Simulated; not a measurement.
# Collinear magnetic orders of hypothetical Gd2BF

Does hypothetical Gd2BF prefer parallel or opposed moments?

Method: PBE with U = 3.6 eV on Gd f; plane-wave spin-polarised DFT, collinear, default PAW files, relaxation of atoms and cell.

**1. Starting point**

The structure is trigonal, space group R-3m (No. 166). The conventional cell has a = 3.659 Å, b = 3.659 Å, c = 20.360 Å, α = 90.00°, β = 90.00°, γ = 120.00°. Nearest to Gd lie 3 B at 2.47 Å and 3 F at 2.99 Å. B has 6 Gd at 2.47 Å nearest. Nearest to F lie 6 Gd at 2.99 Å. invented: Gd2CCl (R-3m) with B for C, F for Cl. Farther neighbours and most contacts between anions are not listed.

**2. Coarse relaxation**

Cell and atoms are relaxed together, until forces and stress fall under their thresholds.

Contents of input.yaml:

```yaml
crystal:
  lattice:
    - [1.829397, 1.056203, 6.786728]
    - [-1.829397, 1.056203, 6.786728]
    - [0.0, -2.112406, 6.786728]
  atoms:
    - { symbol: Gd, position: [0.77051407, 0.77051407, 0.77051407], spin: 7.0 }
    - { symbol: Gd, position: [0.22948593, 0.22948593, 0.22948593], spin: 7.0 }
    - { symbol: B, position: [0.5, 0.5, 0.5] }
    - { symbol: F, position: [0.0, 0.0, 0.0] }
magnetization:
  spin_polarized: true
kpoints:
  mp_grid: { grid: [8, 8, 8] }
hamiltonian:
  xc: pbe
  hubbard:
    sites: [{ species: Gd, l: f, u_eff: 3.6 }]
    projectors: ortho-atomic
scf:
  occupations: { method: fermi_dirac, width: 0.1 }
  lower_state_search: "off"
relax:
  adjacent_minimum: "off"
  f_tol: 0.05
  max_steps: 40
  cell: { stress_tol: 0.5 }
```

Started as:

```bash
$ dft run input.yaml --threads 2 --pin off --max-ram 5120MiB --backend cpu --events-out ev --progress --plain --runs-dir out
```

Numbers of over 12 decimals in the logs are rounded to 6 here.

The log of the run:

```text
basis.fft_grid_basis auto: the FFT boxes are laid along the combinations [[1, 0, -1], [0, 1, -1], [0, 0, 1]] of the cell's own vectors, 3.659, 3.659 and 7.108 Å long. The dense box has 25×25×48 points. Along the cell's own vectors, as sized, it would have 48×48×48, 3.69 times as many. Of the 12 symmetry operations that the crystal satisfies within crystal.symmetry.tolerance (time reversal apart; of a slab, those that [...]
Engine: dft, aarch64-unknown-linux-gnu
Pseudopotentials: kind: paw
Pseudopotential: Gd, paw, valence charge 18, recommended cutoff 420 eV (normal), Gd.paw
Pseudopotential: B, paw, valence charge 3, recommended cutoff 420 eV (normal), B.paw
Pseudopotential: F, paw, valence charge 7, recommended cutoff 420 eV (normal), F.paw
Functional definition: PBE
  parameter kappa = 0.804
  parameter beta = 0.066725
  exchange = pbe_x(kappa = kappa, mu = beta*pi^2/3)
  correlation = pbe_c(beta = beta)
Crystal: 4 atoms, lattice volume = 78.680 Å³
Basis set: ecut = 420 eV, 1523 PW (Γ), FFT grids on a1−a3, a2−a3, a3, exchange–correlation on 50×50×96 points (8 copies of the dense FFT grid, shifted against one another)
Bands: 36, of which v1, the nominal top of the filled ones, is band 23 counted from 1 (22 counted from 0)
Symmetry: 12 space group operations
Space group: R-3m (ITA 166), of the structure as read, at distance tolerance 4.3e-5 Å
Magnetic group: BNS 166.97 (UNI 1327), of the structure as read, at distance tolerance 4.3e-5 Å
k-points: 65 of 512
Non-local potential: Gd, projectors of the file, l = 0: 3, l = 1: 2, l = 2: 2, l = 3: 3
Non-local potential: B, projectors of the file, l = 0: 2, l = 1: 2, l = 2: 1
Non-local potential: F, projectors of the file, l = 0: 2, l = 1: 2, l = 2: 1
PAW form: soft (Blöchl's): semilocal exchange-correlation on the pseudo side does not see the compensation charge
PAW one-centre angular grid: Gd, 590 points (default); XC on 64 Gauss nodes
PAW one-centre angular grid: B, 110 points (default); XC on 64 Gauss nodes
PAW one-centre angular grid: F, 110 points (default); XC on 64 Gauss nodes
Initial density: superposition of atomic densities (chi_scale 0.1, normalization cell, long waves kept whole (reshape's long-wave potential 1.05 eV rms))
Starting moments: Σ|m| = 14 μB on 2 of 4 sites
Initial wavefunctions: pseudopotential atomic-orbital guess
Functional: x = pbe(κ = 0.804, μ = 0.219515), c = pbe(β = 0.066725)
SCF iter   1: F=—  HF=-19705.602074 eV  |F-HF|=—  |Δ(HF+E_count)|=         —  Δρ=3.54e-1 (↑3.54e-1 ↓2.94e-1)  dr2=6.14e2  dr2_m=1.44e1  M=11.115 μB ∫|m|=11.346 μB  β_m=0.30  ethr=3.10e-3  ⟨swp⟩=7.3  Hψ=21965  notcnv=0
preconditioner: auto → Kerker (q_TF=auto, 2.495 Å⁻¹)  [metal: Δε(μ)=0.020 eV  Ē_g=13.013 eV  σ=0.100 eV  W_gap=0.05  n_scr=22 (ndim 8)  ℏωp=27.1 eV  f_vac=0.000  D(μ)=14.17/eV (n_scr^D=252)]
spin=Collinear: Kerker preconditioning applied to the charge; magnetization (m = ρ↑ − ρ↓) channel mixes plain (no charge-response kernel on spin).
SCF iter   2: F=—  HF=-19643.159014 eV  |F-HF|=—  |Δ(HF+E_count)|=    6.24e1  Δρ=2.63e-1 (↑1.21e-1 ↓2.63e-1)  dr2=6.05e1  dr2_m=2.25e1  M=13.987 μB ∫|m|=14.402 μB  β_m=1.00  ethr=3.10e-3  ⟨swp⟩=6.3  Hψ=21524  notcnv=0  defer=142
SCF iter   3: F=—  HF=-19630.639077 eV  |F-HF|=—  |Δ(HF+E_count)|=    1.25e1  Δρ=7.24e-2 (↑6.28e-2 ↓7.24e-2)  dr2=5.17e1  dr2_m=1.40e0  M=13.967 μB ∫|m|=14.839 μB  β_m=1.00  ethr=3.10e-3  ⟨swp⟩=5.3  Hψ=15590  notcnv=0  defer=238
SCF iter   4: F=—  HF=-19631.485208 eV  |F-HF|=—  |Δ(HF+E_count)|=   8.46e-1  Δρ=1.22e-1 (↑7.96e-2 ↓1.22e-1)  dr2=2.51e1  dr2_m=1.39e0  M=12.977 μB ∫|m|=13.032 μB  β_m=0.30  ethr=3.10e-3  ⟨swp⟩=6.5  Hψ=15176  notcnv=0  defer=185
[...]
relax step   2: F+E_penalty+E_count = -19630.62092298 eV  Δ(F+E_penalty+E_count) = -5.101e-1 eV  max|allowed force component| = 1.813e-1 eV/Å  Δτ_max = 0.1950 Å  P = -2.987 GPa  Ω = 81.090 Å³  energy of the carried Pulay correction = -2.964e-3 eV  (11 SCF iters, dr2 threshold 4.00e-7 eV, accepted)
[...]
relax step   4: F+E_penalty+E_count = -19630.84377695 eV  Δ(F+E_penalty+E_count) = -7.348e-2 eV  max|allowed force component| = 2.227e-1 eV/Å  Δτ_max = 0.0484 Å  P = -0.199 GPa  Ω = 76.331 Å³  energy of the carried Pulay correction = +2.979e-3 eV  (8 SCF iters, dr2 threshold 4.00e-7 eV, accepted)
[...]
relax step   6: F+E_penalty+E_count = -19630.85363121 eV  Δ(F+E_penalty+E_count) = -9.143e-5 eV  max|allowed force component| = 1.188e-5 eV/Å  Δτ_max = 0.0087 Å  P = -0.039 GPa  Ω = 75.220 Å³  energy of the carried Pulay correction = +4.419e-3 eV  (7 SCF iters, dr2 threshold 2.37e-7 eV, accepted)
[...]
relax step   7: F+E_penalty+E_count = -19630.85698675 eV  Δ(F+E_penalty+E_count) = -3.356e-3 eV  max|allowed force component| = 4.993e-4 eV/Å  Δτ_max = 0.0000 Å  P = +0.030 GPa  Ω = 75.220 Å³  stress off target by 1.39e-1 GPa  SCF on the basis re-selected at this cell (its energy is not comparable with the rows above)  (5 SCF iters)
basis re-selected at this cell: Δ(F+E_penalty+E_count) = -3.356e-3 eV, ΔP = +0.069 GPa vs the last step (what re-selecting the basis moved, of the pressure what is left beyond the Pulay correction that the steps carried, after the strain that the cell walked since its last selection, with what the two solves' SCF thresholds leave and, on support functions, any second-order correction that the steps lacked; it is no measure of the basis error at this ecutwfc). The dense FFT grid was sized anew with the basis: this SCF ran on 27×27×45 points, the steps before it on 25×25×48, so part of this shift can come from that change (see relax.cell in the input reference). [rest of the remark cut]
SCF converged after 5 iterations
Magnetization: 14.3069 μB (30.1534 up, 15.8466 down)
Absolute magnetization: 14.4567 μB (∫|ρ↑−ρ↓|, with the PAW one-centre terms)
Spin contamination: 0.0495 ħ² per cell (⟨S²⟩ above its minimum at these occupations)
Per-site moments (μB) at R_I (Å): [(6.977158, 1.070713), (6.977158, 1.070713), (-0.060991, 1.070713), (-0.00132418, 1.124881)]
Free energy (F): -19630.856987 eV
Harris-Foulkes:  -19630.856987 eV  (|F-HF|=9.53e-10)
Internal energy: -19630.781494 eV  (E = F + TS)
E sigma→0 (E₀):  -19630.819240 eV
Entropy (-TS):   -0.075493 eV (-18.873 meV/atom)
Fermi energy:    12.544550 eV
--- Per-component energies (eV) ---
  E_band       = -54.115837
  E_kinetic    = 1062.851173
  E_local      = -4550.568939  (includes V_loc(G=0)·N_el)
  E_nonlocal   = 656.188310
  E_hartree    = 1861.185191
  E_xc         = -580.804833
  E_vxc        = -649.215539  (∫ρ·V_xc dr)
  E_hubbard    = 0.197183  (on-site DFT+U / exact-exchange correction)
  E_vhub       = -24.942122  (the Hubbard potential's part of the band-sum identity)
  E_paw        = -13173.554892  (= ΣΔE_a)
  E_vpaw       = -270.801653  (= ΣTr[D̂ρ^β])
  E_aug_tail   = 0.002051  (compensation charges beyond the density's cutoff)
  E_ewald      = -4906.276738
  E_smearing   = -0.075493  (= −TS)
  E_closure    = 0.000000  (closes the sum)
  Σ components = -19630.856987   (vs F -19630.856987, Δ=0.00e0)
--- Forces (eV/Å), atoms counted from 1 ---
  atom   1  Gd    -0.00000000     0.00000000    -0.00049929
  atom   2  Gd     0.00000000    -0.00000000     0.00049929
  atom   3  B      0.00000000     0.00000000    -0.00000000
  atom   4  F     -0.00000000     0.00000000    -0.00000000
  max |Σ_I F_I| component: 2.31e-18 eV/Å
--- Stress (GPa, compression-positive) ---
        0.115016       0.000000       0.000000
        0.000000       0.115016      -0.000000
        0.000000      -0.000000      -0.138803
  P = ⅓ Tr σ = 0.0304 GPa (0.304 kbar)
Occupation matrices written to <dir>
--- Relaxed structure (6 steps of the walk, 6 accepted, 1 SCFs on fresh bases) ---
  F+E_penalty+E_count = -19630.85698675 eV   max|allowed force component| = 4.993e-4 eV/Å   (the final SCF, on the basis selected at the relaxed cell)
  cell:  # Å, volume = 75.2199 Å³
    - [1.896328, 1.094845, 6.038310]
    - [-1.896328, 1.094845, 6.038310]
    - [-6.41138033480124e-17, -2.189691, 6.038310]
  atoms:
    - { symbol: Gd, position: [0.756390, 0.756390, 0.756390] }
    - { symbol: Gd, position: [0.243610, 0.243610, 0.243610] }
    - { symbol: B, position: [0.5, 0.5, 0.5] }
    - { symbol: F, position: [-2.769057144534955e-19, -2.7690571445349426e-19, -2.7690571445349604e-19] }
```

The job ended after 86 s (2 threads of Arm Neoverse V2, shared host; peak memory 0.68 GiB; 2.7 min of CPU time).

Relaxation path:

```
step  energy less that of the first step (eV)  largest force component (eV/Å)  pressure (GPa)  volume (Å³)
   1                                   0.0000                          2.7477            7.08        78.68
   2                                  -0.5101                          0.1813           -2.99        81.09
   3                                  -0.6594                          0.1661           -1.81        79.53
   4                                  -0.7329                          0.2227           -0.20        76.33
   5                                  -0.7427                          0.0616            0.09        74.89
   6                                  -0.7428                          0.0000           -0.04        75.22
  7*                                  -0.7461                          0.0005            0.03        75.22
```

Relaxation steps marked * repeat the geometry before them on a plane-wave basis chosen anew for their cell, so energy and pressure can jump there.

The run keeps the 12 symmetry operations that it works with, so distortions that break them were not tested.

```
conventional cell, symmetrised  before   after   change
                         a (Å)   3.659   3.793   +3.7 %
                         b (Å)   3.659   3.793   +3.7 %
                         c (Å)  20.360  18.115  -11.0 %
              volume (Å³/atom)   19.67   18.80   -4.4 %
```

The atoms that moved most (Å, as changes of fractional coordinates times the final cell):

```csv
atom,dx,dy,dz,length
Gd1,0.000,0.000,-0.256,0.256
Gd2,0.000,0.000,0.256,0.256
```

Final coordinates:

```xyz
4
Lattice="1.8963 1.0948 6.0383 -1.8963 1.0948 6.0383 0.0000 -2.1897 6.0383" Properties=species:S:1:pos:R:3 pbc="T T T"
Gd    0.0000    0.0000   13.7020
Gd    0.0000    0.0000    4.4130
B     0.0000    0.0000    9.0575
F     0.0000    0.0000    0.0000
```

The relaxation ends with a largest force component of 5.0e-4 eV/Å and a pressure of 0.03 GPa.

**3. Relaxation**

This relaxation starts from the cell in which the run before ended, with a plane-wave basis chosen for that cell.

input.yaml, the sections that differ from step 2:

```yaml
crystal:
  lattice:
    - [1.89632787, 1.09484541, 6.03830985]
    - [-1.89632787, 1.09484541, 6.03830985]
    - [0.0, -2.18969081, 6.03830985]
  atoms:
    - { symbol: Gd, position: [0.75638995, 0.75638995, 0.75638995], spin: 7.0 }
    - { symbol: Gd, position: [0.24361005, 0.24361005, 0.24361005], spin: 7.0 }
    - { symbol: B, position: [0.5, 0.5, 0.5] }
    - { symbol: F, position: [0.0, 0.0, 0.0] }
kpoints:
  mp_grid: { grid: [12, 12, 12] }
relax:
  adjacent_minimum: "off"
  f_tol: 0.01
  max_steps: 60
  cell: {}
# magnetization, hamiltonian, scf: as in step 2
```

The log of the run:

```text
[...]
Crystal: 4 atoms, lattice volume = 75.220 Å³
Basis set: ecut = 420 eV, 1479 PW (Γ), FFT grids on a1−a3, a2−a3, a3, exchange–correlation on 54×54×90 points (8 copies of the dense FFT grid, shifted against one another)
Bands: 36, of which v1, the nominal top of the filled ones, is band 23 counted from 1 (22 counted from 0)
Symmetry: 12 space group operations
[...]
k-points: 189 of 1728
[...]
Starting moments: Σ|m| = 14 μB on 2 of 4 sites
[...]
SCF iter   1: F=—  HF=-19673.152295 eV  |F-HF|=—  |Δ(HF+E_count)|=         —  Δρ=3.62e-1 (↑3.62e-1 ↓2.98e-1)  dr2=5.00e2  dr2_m=1.24e1  M=11.053 μB ∫|m|=11.303 μB  β_m=0.30  ethr=3.10e-3  ⟨swp⟩=5.7  Hψ=53751  notcnv=0
[...]
SCF iter  19: F=-19630.857569 eV  HF=-19630.857569 eV  |F-HF|=8.73e-9  |Δ(HF+E_count)|=   2.88e-8  Δρ=1.92e-6 (↑1.67e-6 ↓1.92e-6)  dr2=1.80e-8  dr2_m=7.10e-10  M=14.283 μB ∫|m|=14.451 μB  ethr=2.17e-10  ⟨swp⟩=5.0  Hψ=44636  notcnv=0
SCF 1 converged in 19 iterations: F = -19630.857569 eV  dr2 = 1.80e-8
[...]
relax step   1: F+E_penalty+E_count = -19630.85756919 eV  Δ(F+E_penalty+E_count) = +0.000e0 eV  max|allowed force component| = 3.467e-3 eV/Å  Δτ_max = 0.0000 Å  P = +0.029 GPa  Ω = 75.220 Å³  (19 SCF iters, dr2 threshold 1.00e-7 eV, accepted)
[...]
relax step   2: F+E_penalty+E_count = -19630.85741401 eV  Δ(F+E_penalty+E_count) = +1.552e-4 eV  max|allowed force component| = 4.922e-2 eV/Å  Δτ_max = 0.0021 Å  P = +0.016 GPa  Ω = 75.286 Å³  energy of the carried Pulay correction = -7.163e-5 eV  (6 SCF iters, dr2 threshold 5.52e-8 eV, rejected (line search))
[...]
relax step   4: F+E_penalty+E_count = -19630.85773791 eV  Δ(F+E_penalty+E_count) = -3.186e-4 eV  max|allowed force component| = 1.912e-3 eV/Å  Δτ_max = 0.0018 Å  P = -0.013 GPa  Ω = 75.226 Å³  energy of the carried Pulay correction = +2.484e-6 eV  (7 SCF iters, dr2 threshold 1.70e-7 eV, accepted)
[...]
relax step   5: F+E_penalty+E_count = -19630.85774481 eV  Δ(F+E_penalty+E_count) = -6.906e-6 eV  max|allowed force component| = 1.934e-3 eV/Å  Δτ_max = 0.0000 Å  P = -0.012 GPa  Ω = 75.226 Å³  stress off target by 2.07e-2 GPa  SCF on the basis re-selected at this cell (its energy is not comparable with the rows above)  (6 SCF iters)
[...]
SCF converged after 6 iterations
Magnetization: 14.2812 μB (30.1406 up, 15.8594 down)
Absolute magnetization: 14.4500 μB (∫|ρ↑−ρ↓|, with the PAW one-centre terms)
[...]
Per-site moments (μB) at R_I (Å): [(6.974679, 1.071185), (6.974679, 1.071185), (-0.070732, 1.071185), (-0.00157091, 1.124539)]
Free energy (F): -19630.857745 eV
[...]
Internal energy: -19630.783522 eV  (E = F + TS)
E sigma→0 (E₀):  -19630.820633 eV
Entropy (-TS):   -0.074223 eV (-18.556 meV/atom)
Fermi energy:    12.539883 eV
[...]
--- Forces (eV/Å), atoms counted from 1 ---
  atom   1  Gd     0.00000000    -0.00000000    -0.00193415
  atom   2  Gd     0.00000000     0.00000000     0.00193415
  atom   3  B     -0.00000000     0.00000000     0.00000000
  atom   4  F      0.00000000     0.00000000     0.00000000
  max |Σ_I F_I| component: 2.89e-18 eV/Å
--- Stress (GPa, compression-positive) ---
       -0.008356       0.000000      -0.000000
        0.000000      -0.008356      -0.000000
       -0.000000      -0.000000      -0.020707
  P = ⅓ Tr σ = -0.0125 GPa (-0.125 kbar)
Occupation matrices written to <dir>
--- Relaxed structure (4 steps of the walk, 3 accepted, 1 SCFs on fresh bases) ---
[...]
cell:  # Å, volume = 75.2255 Å³
    - [1.898922, 1.096343, 6.022273]
    - [-1.898922, 1.096343, 6.022273]
    - [-2.8784808141076054e-19, -2.192686, 6.022273]
  atoms:
    - { symbol: Gd, position: [0.756328, 0.756328, 0.756328] }
    - { symbol: Gd, position: [0.243672, 0.243672, 0.243672] }
    - { symbol: B, position: [0.500000, 0.500000, 0.500000] }
    - { symbol: F, position: [0, 0, 0] }
```

Run time: 2.9 min. Hardware: 2 threads; peak memory 1.3 GiB; 5.6 min of CPU time.

Step by step:

```csv
step,energy less that of the first step (eV),largest force component (eV/Å),pressure (GPa),volume (Å³)
1,0.0000,0.0035,0.03,75.22
2,0.0002,0.0492,0.02,75.29
3,0.0001,0.0347,-0.21,75.35
4,-0.0002,0.0019,-0.01,75.23
5*,-0.0002,0.0019,-0.01,75.23
```

Relaxation steps marked * repeat the geometry before them on a plane-wave basis chosen anew for their cell, so energy and pressure can jump there. Relaxation step 2 was tried and not accepted.

Forces are held to the 12 operations that the run works with; a distortion that breaks them can't arise in this run.

```csv
"conventional cell, symmetrised",before,after,change
a (Å),3.793,3.798,+0.1 %
b (Å),3.793,3.798,+0.1 %
c (Å),18.115,18.067,-0.3 %
volume (Å³/atom),18.80,18.81,+0.0 %
```

The relaxed structure:

```xyz
4
Lattice="1.8989 1.0963 6.0223 -1.8989 1.0963 6.0223 0.0000 -2.1927 6.0223" Properties=species:S:1:pos:R:3 pbc="T T T"
Gd    0.0000    0.0000   13.6644
Gd    0.0000    0.0000    4.4024
B     0.0000    0.0000    9.0334
F     0.0000    0.0000    0.0000
```

**4. Order 1, typed as ferro ++**

A self-consistent run from these starting moments shows which magnetic state they lead to.

All moments start parallel, the simplest order.

input.yaml, the sections that differ from step 3:

```yaml
crystal:
  lattice:
    - [1.89892167, 1.09634294, 6.02227254]
    - [-1.89892167, 1.09634294, 6.02227254]
    - [0.0, -2.19268587, 6.02227254]
  atoms:
    - { symbol: Gd, position: [0.75632777, 0.75632777, 0.75632777], spin: 7.0 }
    - { symbol: Gd, position: [0.24367223, 0.24367223, 0.24367223], spin: 7.0 }
    - { symbol: B, position: [0.5, 0.5, 0.5] }
    - { symbol: F, position: [0.0, 0.0, 0.0] }
scf:
  occupations: { method: fermi_dirac, width: 0.1 }
checkpoint:
  write: ground.run
  compress: false
  write_wavefunctions: false
  write_every: 100000
# magnetization, kpoints, hamiltonian: as in step 3
# relax: removed
```

The log of the run:

```text
[...]
Crystal: 4 atoms, lattice volume = 75.226 Å³
Basis set: ecut = 420 eV, 1479 PW (Γ), FFT grids on a1−a3, a2−a3, a3
Bands: 36, of which v1, the nominal top of the filled ones, is band 23 counted from 1 (22 counted from 0)
Symmetry: 12 space group operations
[...]
k-points: 189 of 1728
[...]
Starting moments: Σ|m| = 14 μB on 2 of 4 sites
[...]
SCF iter   1: F=—  HF=-19675.512686 eV  |F-HF|=—  |Δ(HF+E_count)|=         —  Δρ=2.72e-1 (↑2.67e-1 ↓2.72e-1)  dr2=4.17e2  dr2_m=1.57e-1  M=14.063 μB ∫|m|=14.192 μB  β_m=0.30  ethr=3.10e-3  ⟨swp⟩=5.5  Hψ=52303  notcnv=0
[...]
SCF iter   2: F=—  HF=-19636.136810 eV  |F-HF|=—  |Δ(HF+E_count)|=    3.94e1  Δρ=6.94e-2 (↑6.19e-2 ↓6.94e-2)  dr2=2.60e1  dr2_m=3.92e-1  M=14.000 μB ∫|m|=14.047 μB  β_m=0.30  ethr=3.10e-3  ⟨swp⟩=5.1  Hψ=43198  notcnv=0  defer=11
[...]
spin=Collinear: Resta preconditioning applied to the charge; magnetization (m = ρ↑ − ρ↓) channel mixes plain (no charge-response kernel on spin).
SCF iter   3: F=—  HF=-19633.150534 eV  |F-HF|=—  |Δ(HF+E_count)|=    2.99e0  Δρ=3.91e-2 (↑3.46e-2 ↓3.91e-2)  dr2=1.22e1  dr2_m=2.38e-1  M=14.032 μB ∫|m|=14.123 μB  β_m=0.51  ethr=3.10e-3  ⟨swp⟩=3.2  Hψ=32890  notcnv=0  defer=420
[...]
SCF iter  13: F=-19630.857767 eV  HF=-19630.857767 eV  |F-HF|=2.07e-8  |Δ(HF+E_count)|=   1.10e-7  Δρ=5.99e-6 (↑4.51e-6 ↓5.99e-6)  dr2=3.63e-8  dr2_m=9.87e-9  M=14.281 μB ∫|m|=14.450 μB  ethr=2.17e-10  ⟨swp⟩=5.8  Hψ=60633  notcnv=0
SCF 1 converged in 13 iterations: F = -19630.857767 eV  dr2 = 3.63e-8
[...]
SCF converged after 13 iterations
Magnetization: 14.2810 μB (30.1405 up, 15.8595 down)
Absolute magnetization: 14.4502 μB (∫|ρ↑−ρ↓|, with the PAW one-centre terms)
[...]
Per-site moments (μB) at R_I (Å): [(6.974670, 1.071185), (6.974670, 1.071185), (-0.070940, 1.071185), (-0.00157087, 1.124539)]
Free energy (F): -19630.857767 eV
[...]
Internal energy: -19630.783542 eV  (E = F + TS)
E sigma→0 (E₀):  -19630.820655 eV
Entropy (-TS):   -0.074225 eV (-18.556 meV/atom)
Fermi energy:    12.539892 eV
[...]
Occupation matrices written to <dir>
```

Elapsed: 48 s, on 2 threads; peak memory 1.1 GiB; 92 s of CPU time.

In the SCF lines HF is the Harris–Foulkes energy and dr2 the Hartree energy of the density residual, in eV; the loop may stop once dr2 is under the threshold and the program's other checks hold. Hψ counts applications of the Hamiltonian.

Site moment by atom:

```
atom  site moment (μB)
 Gd1              6.97
 Gd2              6.97
  B3             -0.07
  F4              0.00
```

The run ends ferromagnetic, with moments up to 6.97 μB.

(Part 1 of 2 ends here.)

[Logs and program files are shortened in this print: banners, set-up blocks, solver, clock and traceback lines can be left out without a mark of their own.]

[Logs are printed without paths, hosts, clocks, repeated set-up lines and the standing remarks that a program may print on its own settings, such as how far it seeks lower states.]

[Hosts, paths, dates, database ids (printed as entryN), source tags and the programs' standing remarks are cut or masked in the printed files.]

[Where a cell is said to come from a database of computed structures, the database is the Materials Project.]
